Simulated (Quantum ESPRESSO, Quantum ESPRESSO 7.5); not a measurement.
# Work-function anisotropy of Ta

Aim: the work function of the low-index faces of Ta, their order, and how far the functional matters.

Calculated with Quantum ESPRESSO 7.5; plane-wave DFT, PBE, PseudoDojo norm-conserving pseudopotentials (geometry by pw.x at PBE, GBRV ultrasoft).

Experimental background.

For Ta (clean single-crystal faces), “Anisotropic work function of elemental crystals” (2019, arxiv:1902.07811) quotes earlier work: work function of (110) (clean (110) face) 4.74 eV; work function of (100) (clean (100) face) 4.1 eV; work function of (111) (clean (111) face) 3.5 eV.

### Step 1. The starting structure

The cell holds 7 atoms: 7 Ta. Its edges and angles: a = 2.867 Å, b = 2.867 Å, c = 30.043 Å, α = 90.0°, β = 90.0°, γ = 70.5°. It derives from Ta. Vacuum lies along c.

### Step 2. Relaxation with pw.x of (110), PBE

BFGS moves the free atoms until their forces fall under forc_conv_thr; those flagged 0 0 0 are held.

The input, 110.relax.in:

```
&control
  prefix = '110.relax'
  outdir = './out'
  pseudo_dir = './pseudo'
  nstep = 40
  forc_conv_thr = 0.001
  calculation = 'relax'
/
&system
  ibrav = 0
  nat = 7
  ntyp = 1
  ecutwfc = 40
  ecutrho = 200
  occupations = 'smearing'
  smearing = 'mv'
  degauss = 0.02
/
&electrons
  conv_thr = 1e-07
  mixing_beta = 0.4
  electron_maxstep = 120
  mixing_mode = 'local-TF'
/
&ions
/
ATOMIC_SPECIES
  Ta  180.9479  ta_pbe_v1.uspp.F.UPF
CELL_PARAMETERS angstrom
  2.34052344572747 -1.65500000000000 0.00000000000000
  2.34052344572747 1.65500000000000 0.00000000000000
  0.00000000000000 0.00000000000000 30.04314067436484
ATOMIC_POSITIONS crystal
  Ta  0.000000000000 0.000000000000 0.266283744656
  Ta  0.500000000000 0.500000000000 0.344189163104
  Ta  0.000000000000 0.000000000000 0.422094581552 0 0 0
  Ta  0.500000000000 0.500000000000 0.500000000000 0 0 0
  Ta  0.000000000000 0.000000000000 0.577905418448 0 0 0
  Ta  0.500000000000 0.500000000000 0.655810836896
  Ta  0.000000000000 0.000000000000 0.733716255344
K_POINTS automatic
  12 12 1 0 0 0
```

Launch:

```sh
OMP_NUM_THREADS=1 mpirun -n 4 pw.x -nk 4 -in 110.relax.in > 110.relax.out
```

The program printed:

```text
Program PWSCF v.7.5 starts
[citation notice left out]

     Parallel version (MPI & OpenMP), running on       4 processor cores
     Number of MPI processes:                 4
     Threads/MPI process:                     1

     MPI processes distributed on     1 nodes
[...]
Current dimensions of program PWSCF are:
     Max number of different atomic species (ntypx) = 10
     Max number of k-points (npk) =  40000
     Max angular momentum in pseudopotentials (lmaxx) =  4
     Message from routine setup:
     using ibrav=0 with symmetry is DISCOURAGED, use correct ibrav instead

     K-points division:     npool     =       4
     Subspace diagonalization in iterative solution of the eigenvalue problem:
     a serial algorithm will be used

     G-vector sticks info
     --------------------
     sticks:   dense  smooth     PW     G-vecs:    dense   smooth      PW
     Sum         449     345    117                74939    53597   10115

     Using Slab Decomposition

     bravais-lattice index     =            0
     lattice parameter (alat)  =       5.4170  a.u.
     unit-cell volume          =    1570.6627 (a.u.)^3
     number of atoms/cell      =            7
     number of atomic types    =            1
     number of electrons       =        91.00
     number of Kohn-Sham states=           55
     kinetic-energy cutoff     =      40.0000  Ry
     charge density cutoff     =     200.0000  Ry
     scf convergence threshold =      1.0E-07
     mixing beta               =       0.4000
     number of iterations used =            8  local-TF  mixing
     energy convergence thresh.=      1.0E-04
     force convergence thresh. =      1.0E-03
     Exchange-correlation= SLA  PW   PBE  PBE
                           (   1   4   3   4   0   0   0)
     nstep                     =           40

     celldm(1)=   5.416983  celldm(2)=   0.000000  celldm(3)=   0.000000
     celldm(4)=   0.000000  celldm(5)=   0.000000  celldm(6)=   0.000000

     crystal axes: (cart. coord. in units of alat)
               a(1) = (   0.816497  -0.577350   0.000000 )
               a(2) = (   0.816497   0.577350   0.000000 )
               a(3) = (   0.000000   0.000000  10.480614 )

     reciprocal axes: (cart. coord. in units 2 pi/alat)
               b(1) = (  0.612372 -0.866025  0.000000 )
               b(2) = (  0.612372  0.866025 -0.000000 )
               b(3) = ( -0.000000  0.000000  0.095414 )

     PseudoPot. # 1 for Ta read from file:
     ./pseudo/ta_pbe_v1.uspp.F.UPF
     Pseudo is Ultrasoft + core correction, Zval = 13.0
     Generated by new atomic code, or converted to UPF format
     Using radial grid of  921 points,  7 beta functions with:
                l(1) =   0
                l(2) =   0
                l(3) =   1
                l(4) =   1
                l(5) =   2
                l(6) =   2
                l(7) =   3
     Q(r) pseudized with  6 coefficients,  rinner =    1.300   1.300   1.300
                                                       1.300   1.300   1.300
                                                       1.300

     atomic species   valence    mass     pseudopotential
     Ta               13.00   180.94790     Ta( 1.00)

      8 Sym. Ops., with inversion, found

   Cartesian axes

     site n.     atom                  positions (alat units)
         1        Ta     tau(   1) = (   0.0000000   0.0000000   2.7908170  )
         2        Ta     tau(   2) = (   0.8164966   0.0000000   3.6073136  )
         3        Ta     tau(   3) = (   0.0000000   0.0000000   4.4238102  )
         4        Ta     tau(   4) = (   0.8164966   0.0000000   5.2403068  )
         5        Ta     tau(   5) = (   0.0000000   0.0000000   6.0568033  )
         6        Ta     tau(   6) = (   0.8164966   0.0000000   6.8732999  )
         7        Ta     tau(   7) = (   0.0000000   0.0000000   7.6897965  )

     number of k points=    43  Marzari-Vanderbilt smearing, width (Ry)=  0.0200
                       cart. coord. in units 2pi/alat
        k(    1) = (   0.0000000   0.0000000   0.0000000), wk =   0.0138889
        k(    2) = (   0.0510310   0.0721688   0.0000000), wk =   0.0555556
        k(    3) = (   0.1020621   0.1443376   0.0000000), wk =   0.0555556
        k(    4) = (   0.1530931   0.2165064   0.0000000), wk =   0.0555556
        k(    5) = (   0.2041241   0.2886751   0.0000000), wk =   0.0555556
        k(    6) = (   0.2551552   0.3608439   0.0000000), wk =   0.0555556
        k(    7) = (  -0.3061862  -0.4330127   0.0000000), wk =   0.0277778
        k(    8) = (   0.1020621  -0.0000000   0.0000000), wk =   0.0277778
        k(    9) = (   0.1530931   0.0721688   0.0000000), wk =   0.0555556
        k(   10) = (   0.2041241   0.1443376   0.0000000), wk =   0.0555556
[...]
k(   43) = (  -0.6123724   0.0000000   0.0000000), wk =   0.0138889

     Dense  grid:    74939 G-vectors     FFT dimensions: (  25,  25, 256)

     Smooth grid:    53597 G-vectors     FFT dimensions: (  24,  24, 240)

     Estimated max dynamical RAM per process >     236.27 MB

     Estimated total dynamical RAM >     890.21 MB

     Initial potential from superposition of free atoms

     starting charge      90.9922, renormalised to      91.0000

     negative rho (up, down):  6.569E-01 0.000E+00
     Starting wfcs are   91 randomized atomic wfcs

     total cpu time spent up to now is        6.5 secs

     per-process dynamical memory:   125.5 Mb

     Self-consistent Calculation

     iteration #  1     ecut=    40.00 Ry     beta= 0.40
     Davidson diagonalization with overlap
     ethr =  1.00E-02,  avg # of iterations =  2.0

     negative rho (up, down):  6.625E-01 0.000E+00

     total cpu time spent up to now is       14.5 secs

     total energy              =    -993.00916781 Ry
     estimated scf accuracy    <      10.43126781 Ry

     iteration #  2     ecut=    40.00 Ry     beta= 0.40
[...]
negative rho (up, down):  6.697E-01 0.000E+00

[...]
total energy              =    -992.95097076 Ry
     estimated scf accuracy    <       2.16278467 Ry

     iteration #  3     ecut=    40.00 Ry     beta= 0.40
[...]
negative rho (up, down):  6.756E-01 0.000E+00

[...]
total energy              =    -992.95455114 Ry
     estimated scf accuracy    <       0.37732282 Ry

     iteration #  4     ecut=    40.00 Ry     beta= 0.40
[...]
negative rho (up, down):  6.788E-01 0.000E+00

[...]
Ta               0.0000000000        0.0000000000        0.4220945816    0   0   0
Ta               0.5000000000        0.5000000000        0.5000000000    0   0   0
Ta               0.0000000000        0.0000000000        0.5779054184    0   0   0
Ta               0.5000000000        0.5000000000        0.6564028586
Ta               0.0000000000        0.0000000000        0.7330944889

[...]
NEW-OLD atomic charge density approx. for the potential

     negative rho (up, down):  6.817E-01 0.000E+00

     total cpu time spent up to now is      200.4 secs

     per-process dynamical memory:   150.5 Mb

     Self-consistent Calculation

     iteration #  1     ecut=    40.00 Ry     beta= 0.40
     Davidson diagonalization with overlap
     ethr =  1.00E-06,  avg # of iterations =  4.4

     negative rho (up, down):  6.818E-01 0.000E+00

     total cpu time spent up to now is      211.3 secs

     total energy              =    -992.98214358 Ry
     estimated scf accuracy    <       0.00169331 Ry

[...]
iteration # 10     ecut=    40.00 Ry     beta= 0.40
[...]
negative rho (up, down):  6.819E-01 0.000E+00

[...]
End of self-consistent calculation

[...]
the Fermi energy is     8.0652 ev

!    total energy              =    -992.98321378 Ry
     estimated scf accuracy    <          2.8E-10 Ry
     smearing contrib. (-TS)   =       0.00181239 Ry
     internal energy E=F+TS    =    -992.98502617 Ry

     The total energy is F=E-TS. E is the sum of the following terms:
     one-electron contribution =   -7625.60605403 Ry
     hartree contribution      =    3822.76247486 Ry
     xc contribution           =    -295.58628355 Ry
     ewald contribution        =    3105.44483656 Ry

     convergence has been achieved in   8 iterations

     negative rho (up, down):  6.776E-01 0.000E+00

     Forces acting on atoms (cartesian axes, Ry/au):

     atom    1 type  1   force =     0.00000000    0.00000000    0.00165756
     atom    2 type  1   force =     0.00000000    0.00000000    0.00215771
     atom    3 type  1   force =     0.00000000    0.00000000   -0.00502840
     atom    4 type  1   force =     0.00000000    0.00000000    0.00000000
     atom    5 type  1   force =     0.00000000    0.00000000    0.00502840
     atom    6 type  1   force =     0.00000000    0.00000000   -0.00215771
     atom    7 type  1   force =     0.00000000    0.00000000   -0.00165756

     Total force =     0.003848     Total SCF correction =     0.000047
     Energy error            =      3.7E-05 Ry
     Gradient error          =      2.2E-03 Ry/Bohr

     number of scf cycles    =   8
     number of bfgs steps    =   7

     energy             old  =    -992.9831764094 Ry
     energy             new  =    -992.9832137770 Ry

     CASE: energy            _new < energy            _old

     new trust radius        =       0.0074427148 bohr
     new conv_thr            =       0.0000000010 Ry

ATOMIC_POSITIONS (crystal)
Ta               0.0000000000        0.0000000000        0.2681780574
Ta               0.5000000000        0.5000000000        0.3431725825
Ta               0.0000000000        0.0000000000        0.4220945816    0   0   0
Ta               0.5000000000        0.5000000000        0.5000000000    0   0   0
Ta               0.0000000000        0.0000000000        0.5779054184    0   0   0
Ta               0.5000000000        0.5000000000        0.6568274175
Ta               0.0000000000        0.0000000000        0.7318219426

[...]
NEW-OLD atomic charge density approx. for the potential

     negative rho (up, down):  6.781E-01 0.000E+00

     total cpu time spent up to now is      604.3 secs

     per-process dynamical memory:   150.5 Mb

     Self-consistent Calculation

     iteration #  1     ecut=    40.00 Ry     beta= 0.40
     Davidson diagonalization with overlap
     ethr =  1.00E-06,  avg # of iterations =  3.0

     negative rho (up, down):  6.781E-01 0.000E+00

     total cpu time spent up to now is      614.7 secs

     total energy              =    -992.98325585 Ry
     estimated scf accuracy    <       0.00034705 Ry

[...]
iteration #  8     ecut=    40.00 Ry     beta= 0.40
[...]
negative rho (up, down):  6.782E-01 0.000E+00

[...]
End of self-consistent calculation

          k = 0.0000 0.0000 0.0000 (  6813 PWs)   bands (ev):

   -59.4783 -59.4783 -59.1179 -59.1122 -59.0759 -59.0548 -59.0044 -26.3074
   -26.2940 -26.0320 -25.7844 -25.6298 -25.6294 -25.5128 -25.4072 -25.4071
   -25.3680 -25.3034 -25.2992 -25.2073 -25.1389 -25.1130 -25.1057 -25.1057
   -25.0601 -25.0419 -25.0415 -25.0156   0.3370   0.7889   1.5246   2.4301
     3.1600   3.5335   3.6909   6.5502   6.6452   6.9599   7.4475   7.5791
     7.6593   7.9515   8.2439   8.2558   8.3547   8.5981   8.6735   8.6910
     8.9355   9.0408   9.3207   9.4468  10.1031  11.2516  11.3426

          k = 0.0510 0.0722 0.0000 (  6789 PWs)   bands (ev):

   -59.4744 -59.4744 -59.1132 -59.1079 -59.0721 -59.0519 -59.0020 -26.2909
   -26.2803 -26.0230 -25.8043 -25.6759 -25.6496 -25.5180 -25.4383 -25.4369
   -25.3906 -25.3273 -25.3101 -25.2146 -25.1892 -25.1343 -25.1306 -25.0984
   -25.0973 -25.0690 -25.0649 -25.0385   0.5631   1.0070   1.7339   2.6371
     3.3796   3.7622   3.9183   6.5920   6.6776   6.9759   7.4482   7.4704
     7.5814   7.9398   8.0392   8.1254   8.3161   8.4855   8.5282   8.7129
     8.8963   8.9689   9.1302   9.5098  10.3007  11.0659  11.1808

          k = 0.1021 0.1443 0.0000 (  6738 PWs)   bands (ev):

   -59.4636 -59.4636 -59.1000 -59.0961 -59.0616 -59.0439 -58.9957 -26.2485
   -26.2449 -26.0020 -25.8778 -25.8017 -25.7266 -25.5775 -25.5004 -25.4901
   -25.4673 -25.3939 -25.3803 -25.3126 -25.2727 -25.1917 -25.1731 -25.1571
   -25.1313 -25.1145 -25.0814 -25.0515   1.2011   1.6113   2.2958   3.1696
     3.9380   4.3619   4.5273   6.6536   6.6883   6.8990   7.2853   7.3532
     7.3961   7.6667   7.7357   7.9227   7.9810   8.1318   8.2751   8.3339
     8.4107   9.3004   9.3046  10.0479  10.7202  11.0079  11.1086

          k = 0.1531 0.2165 0.0000 (  6731 PWs)   bands (ev):

   -59.4488 -59.4488 -59.0818 -59.0797 -59.0468 -59.0332 -58.9876 -26.2085
   -26.2072 -26.0312 -26.0235 -25.9244 -25.8464 -25.7242 -25.6345 -25.5809
   -25.5463 -25.4932 -25.4834 -25.4325 -25.3275 -25.2641 -25.2169 -25.1737
   -25.1637 -25.1314 -25.0777 -25.0570   2.1343   2.4514   3.0046   3.7377
     4.4555   4.9750   5.2387   6.6137   6.6747   6.7622   7.1124   7.3451
     7.3856   7.3941   7.5215   7.5976   7.6424   7.7200   7.7722   7.8720
     7.9561   9.9564   9.9657  10.9801  11.0633  11.2621  11.2663

          k = 0.2041 0.2887 0.0000 (  6733 PWs)   bands (ev):

   -59.4339 -59.4339 -59.0635 -59.0628 -59.0311 -59.0230 -58.9805 -26.2381
   -26.2379 -26.1672 -26.1667 -25.9659 -25.9568 -25.8501 -25.8076 -25.7345
   -25.6119 -25.5516 -25.5378 -25.4521 -25.3597 -25.3193 -25.2851 -25.1793
   -25.1652 -25.1317 -25.0760 -25.0618   3.1720   3.2752   3.5501   3.9943
     4.5087   5.0285   5.4652   6.6779   6.7098   6.8287   6.8576   7.0274
     7.1244   7.2026   7.4641   7.5338   7.6505   7.8098   7.9696   7.9992
     8.1080  10.6803  10.6832  11.1118  11.3212  11.6397  11.7387

          k = 0.2552 0.3608 0.0000 (  6709 PWs)   bands (ev):

   -59.4231 -59.4231 -59.0500 -59.0500 -59.0185 -59.0159 -58.9764 -26.3544
   -26.3536 -26.2325 -26.2281 -26.0742 -26.0454 -25.9625 -25.8308 -25.7904
   -25.6183 -25.5921 -25.5406 -25.4447 -25.3796 -25.3672 -25.3632 -25.1745
   -25.1586 -25.1343 -25.0758 -25.0650   3.7708   3.7790   4.0268   4.0274
     4.3914   4.7928   5.2299   6.6005   6.6226   6.6550   6.7455   6.7944
     6.8144   6.8602   7.4569   7.7674   7.8579   8.3825   8.5941   8.8973
     9.0695  11.1027  11.1365  11.3953  11.5434  11.7165  11.8126

[...]
-59.4430 -59.4430 -59.0733 -59.0724 -59.0405 -59.0311 -58.9879 -26
[key lines of the parts left out:]
total energy              =    -992.98326101 Ry
```

Wall time 14 min (4 MPI ranks of Intel Xeon 6975P-C (Granite Rapids), shared host); peak memory 1.1 GiB; 54 min of CPU time.

The steps of the relaxation:

```
step  energy less that of the first step (eV)  largest force (eV/Å)
   1                                   0.0000                0.4322
   2                                  -0.0139                0.3678
   3                                  -0.0253                0.2900
   4                                  -0.0357                0.1681
   5                                  -0.0387                0.0805
   6                                  -0.0390                0.0713
   7                                  -0.0394                0.0629
   8                                  -0.0399                0.0555
   9                                  -0.0406                0.0462
  10                                  -0.0413                0.0329
  11                                  -0.0420                0.0130
```

The atoms that moved most (Å):

```
atom     dx     dy      dz  length
 Ta1  0.000  0.000   0.072   0.072
 Ta7  0.000  0.000  -0.072   0.072
 Ta6  0.000  0.000   0.019   0.019
 Ta2  0.000  0.000  -0.019   0.019
```

The relaxation lowers the energy by 6 meV an atom. On the free atoms the largest force ends at 0.013 eV/Å.

This step gave:

```
free energy  : -13510.2269 eV
Fermi energy : 8.060 eV
```

(Continued in part 2 of 6.)

[Logs are printed without paths, hosts, clocks, repeated set-up lines and the standing remarks that a program may print on its own settings, such as how far it seeks lower states.]

[Hosts, paths, dates, database ids (printed as entryN), source tags and the programs' standing remarks are cut or masked in the printed files.]

[Maps of the electrostatic potential energy from the unnamed code leave out the sawtooth potential of an applied field or a dipole correction, so their vacuum need not be flat; planar profiles and work functions include it.]
